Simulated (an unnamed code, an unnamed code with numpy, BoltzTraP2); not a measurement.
# LaN: deformation potentials from strained cells, part 2 of 2

Aim: how do the band edges of LaN move and split under small strains? The cell was relaxed beforehand at this level; its volume lies 10.1 % under that of the starting entry.

unnamed code; DFT LDA, scalar-relativistic, plane waves, PAW.

So far. Step 5 (Strained cell: uniform, -0.5 %): The pressure is 1.31 GPa.

**8. Strained cell: along z, +0.5 %**

A stretch along z gives the potentials and stresses for that axis.

The cell differs from the one that the last finished run ended in (a 4.330 → 4.351 Å, c 3.547 → 3.564 Å).

The input, input.yaml:

```yaml
crystal:
  lattice:
    - [4.3514820521, 0.0, 0.0]
    - [0.0, 4.3514820521, 0.0]
    - [0.0, 0.0, 3.564425742]
  atoms:
    - { symbol: La, position: [0.5, 0.0, 0.2852284949] }
    - { symbol: La, position: [0.0, 0.5, 0.7147715051] }
    - { symbol: "N", position: [0.5, 0.5, 0.0] }
    - { symbol: "N", position: [0.0, 0.0, 0.0] }
kpoints:
  mp_grid: { grid: [6, 6, 6] }
hamiltonian:
  xc: lda
scf:
  occupations: { method: gaussian, width: 0.01 }
  n_extra_bands: 7
output:
  forces: true
  stress: true
  eigenvalues: true
  eigenstates:
    kpoints:
      - [0.0, 0.0, 0.0]
      - [-0.340260304, -0.340260304, 0.0]
      - [-0.340260304, 0.340260304, 0.0]
      - [-0.192647373, -0.192647373, 0.0]
      - [-0.192647373, 0.192647373, 0.0]
  write_potential: true
  volumetric_format: npy
relax:
  adjacent_minimum: "off"
  f_tol: 0.002
  max_steps: 30
```

On the command line:

```sh
$ dft run input.yaml --threads 2 --pin off --max-ram 5120MiB --backend cpu --events-out ev --progress --plain --runs-dir out
```

Numbers of over 12 decimals in the logs are rounded to 6 here.

The log of the run:

```text
[...]
Crystal: 4 atoms, lattice volume = 67.494 Å³
Basis set: ecut = 420 eV, 1307 PW (Γ)
Bands: 23, of which v1, the nominal top of the filled ones, is band 16 counted from 1 (15 counted from 0)
Symmetry: 16 space group operations
[...]
k-points: 40 of 216
[...]
k-point 39: bands = [... 12 lower, 11.7402, 11.7402, 11.8526, 11.8526, 15.8332, 15.8332, 15.9441, 15.9441, ... 3 higher]
--- Relaxed structure (3 steps of the walk, 2 accepted, 0 SCFs on fresh bases) ---
  F+E_penalty+E_count = -12905.27534710 eV   max|allowed force component| = 5.741e-5 eV/Å
  atoms:
    - { symbol: La, position: [0.5, 0, 0.283634] }
    - { symbol: La, position: [0, 0.5, 0.716366] }
    - { symbol: N, position: [0.5, 0.5, 0.0] }
    - { symbol: N, position: [0, 0, 0.0] }
[key lines of the parts left out:]
SCF converged after 6 iterations
Free energy (F): -12905.275347 eV
Fermi energy:    13.643964 eV
P = ⅓ Tr σ = -0.2172 GPa (-2.172 kbar)
```

Elapsed: 7 s, on 2 threads of Arm Neoverse V2, shared host; peak memory 0.36 GiB; 13 s of CPU time.

From the run's Fermi level; bands 1 to 16 are filled. Levels at the listed points:

```csv
k1,k2,k3,band 14 (eV),band 15 (eV),band 16 (eV),band 17 (eV),band 18 (eV),band 19 (eV)
0,0,0,-1.82,-0.8844,-0.8844,0.6218,1.715,1.77
-0.3403,-0.3403,0,-2.233,-2.221,-0.9271,1.144,1.695,2.367
-0.3403,0.3403,0,-2.233,-2.221,-0.9271,1.144,1.695,2.367
-0.1926,-0.1926,0,-2.126,-2.069,-0.6099,1.325,1.754,1.928
-0.1926,0.1926,0,-2.126,-2.069,-0.6099,1.325,1.754,1.928
```

**9. Strained cell: along z, -0.5 %**

The opposite sign, so that central differences cancel the even orders.

The cell differs from the one that the last finished run ended in (c 3.564 → 3.529 Å).

Changes to input.yaml since step 8:

```diff
@@ -4,3 +4,3 @@
     - [0.0, 4.3514820521, 0.0]
-    - [0.0, 0.0, 3.564425742]
+    - [0.0, 0.0, 3.5289588192]
   atoms:
```

The log of the run:

```text
[...]
Crystal: 4 atoms, lattice volume = 66.822 Å³
Basis set: ecut = 420 eV, 1291 PW (Γ)
Bands: 23, of which v1, the nominal top of the filled ones, is band 16 counted from 1 (15 counted from 0)
Symmetry: 16 space group operations
[...]
k-points: 40 of 216
[...]
k-point 39: bands = [... 12 lower, 11.9020, 11.9020, 11.9972, 11.9972, 15.9793, 15.9793, 16.1282, 16.1282, ... 3 higher]
--- Relaxed structure (3 steps of the walk, 2 accepted, 0 SCFs on fresh bases) ---
  F+E_penalty+E_count = -12905.27526684 eV   max|allowed force component| = 2.466e-4 eV/Å
  atoms:
    - { symbol: La, position: [0.5, 0, 0.286873] }
    - { symbol: La, position: [0, 0.5, 0.713127] }
    - { symbol: N, position: [0.5, 0.5, 0.0] }
    - { symbol: N, position: [0, 0, 0.0] }
[key lines of the parts left out:]
SCF converged after 6 iterations
Free energy (F): -12905.275267 eV
Fermi energy:    13.768211 eV
P = ⅓ Tr σ = 0.2196 GPa (2.196 kbar)
```

The job ended after 7.2 s (2 threads; peak memory 0.35 GiB).

From the run's Fermi level; bands 1 to 16 are filled. Levels at the listed points:

```csv
k1,k2,k3,band 14 (eV),band 15 (eV),band 16 (eV),band 17 (eV),band 18 (eV),band 19 (eV)
0,0,0,-1.744,-0.8387,-0.8387,0.5772,1.79,1.828
-0.3403,-0.3403,0,-2.197,-2.188,-0.9008,1.164,1.756,2.432
-0.3403,0.3403,0,-2.197,-2.188,-0.9008,1.164,1.756,2.432
-0.1926,-0.1926,0,-2.071,-2.017,-0.5679,1.336,1.705,2.001
-0.1926,0.1926,0,-2.071,-2.017,-0.5679,1.336,1.705,2.001
```

**10. Deformation potentials**

Levels of different cells share no zero. Differences between bands need none; single edges are taken against the potential at the nuclei.

This step: DFT LDA, scalar-relativistic, plane waves, PAW (unnamed code with numpy post-processing).

Numbers from this step:

```yaml
conduction_volume_potential: 4.249 eV, from the electrostatic potential at the nuclei
valence_volume_potential: 1.076 eV, from the electrostatic potential at the nuclei
longitudinal_constants: 113.6, 113.6, 94.2 GPa, along x, y and z of the run's Cartesian frame, ions relaxed
modulus_for_uniform_scaling_voigt: 84.5 GPa
bulk_modulus: 66.3 GPa
volume_deformation_potential_of_the_gap: 3.173 eV, dE_gap/dlnV
pressure_coefficient_of_the_gap: -84.9 meV/GPa
```

Central differences at +-0.005; hydro per unit volume strain; mean over a degenerate set; potential at the nuclei: smooth potential under a Gaussian of 0.2 Å, mean over atoms; neither reference gives absolute potentials. Deformation, by row:

```csv
strain,band,point,kx (Å⁻¹),ky (Å⁻¹),kz (Å⁻¹),"dE/d(strain), from the electrostatic potential at the nuclei (eV)",the same from the deepest semicore band (eV),lowest branch less the mean (eV),highest branch less the mean (eV)
hydro,conduction,Γ,0,0,0,4.249,-,-,-
hydro,conduction,Γ-M 0.68,-0.491,-0.491,0,0.787,-,-,-
hydro,valence,Γ-M 0.39,-0.278,-0.278,0,1.076,-,-,-
xx,conduction,Γ,0,0,0,2.108,-,-,-
xx,conduction,Γ-M 0.68,-0.491,-0.491,0,0.125,-,-,-
xx,valence,Γ-M 0.39,-0.278,-0.278,0,1.675,-,-,-
zz,conduction,Γ,0,0,0,8.513,-,-,-
zz,conduction,Γ-M 0.68,-0.491,-0.491,0,2.118,-,-,-
zz,valence,Γ-M 0.39,-0.278,-0.278,0,-0.148,-,-,-
```

One per cent more volume, by uniform scaling, moves the gap of 1.19 eV by +32 meV.

**11. Results**

```yaml
conduction_volume_potential: 4.249 eV, from the electrostatic potential at the nuclei
valence_volume_potential: 1.076 eV, from the electrostatic potential at the nuclei
longitudinal_constants: 113.6, 113.6, 94.2 GPa, along x, y and z of the run's Cartesian frame, ions relaxed
modulus_for_uniform_scaling_voigt: 84.5 GPa
bulk_modulus: 66.3 GPa
volume_deformation_potential_of_the_gap: 3.173 eV, dE_gap/dlnV
pressure_coefficient_of_the_gap: -84.9 meV/GPa
```

**Reading.** The gap changes by 3.17 eV per unit of uniform volume strain, and by -85 meV per GPa of hydrostatic pressure. Uniform shrinking of the cell narrows the gap. Pressure strains the axes unevenly, the soft one most, so the pressure coefficient follows from the strain along each axis and is not the volume potential over the bulk modulus. Differences between bands need no reference. Shifts of a single edge depend on the reference, and the one used here is not absolute. Spin–orbit coupling is left out, which can shift and split bands of the heavier elements. An elastic constant combination is negative: this structure is mechanically unstable. Below cubic symmetry pressure strains the axes unequally, so the pressure coefficient is built from the potentials along the axes and differs from −a/B.

[Launcher and loader lines and one remark on files are left out of these logs.]

[Logs are printed without paths, hosts, clocks, repeated set-up lines and the standing remarks that a program may print on its own settings, such as how far it seeks lower states.]

[Hosts, paths, dates, database ids (printed as entryN), source tags and the programs' standing remarks are cut or masked in the printed files.]
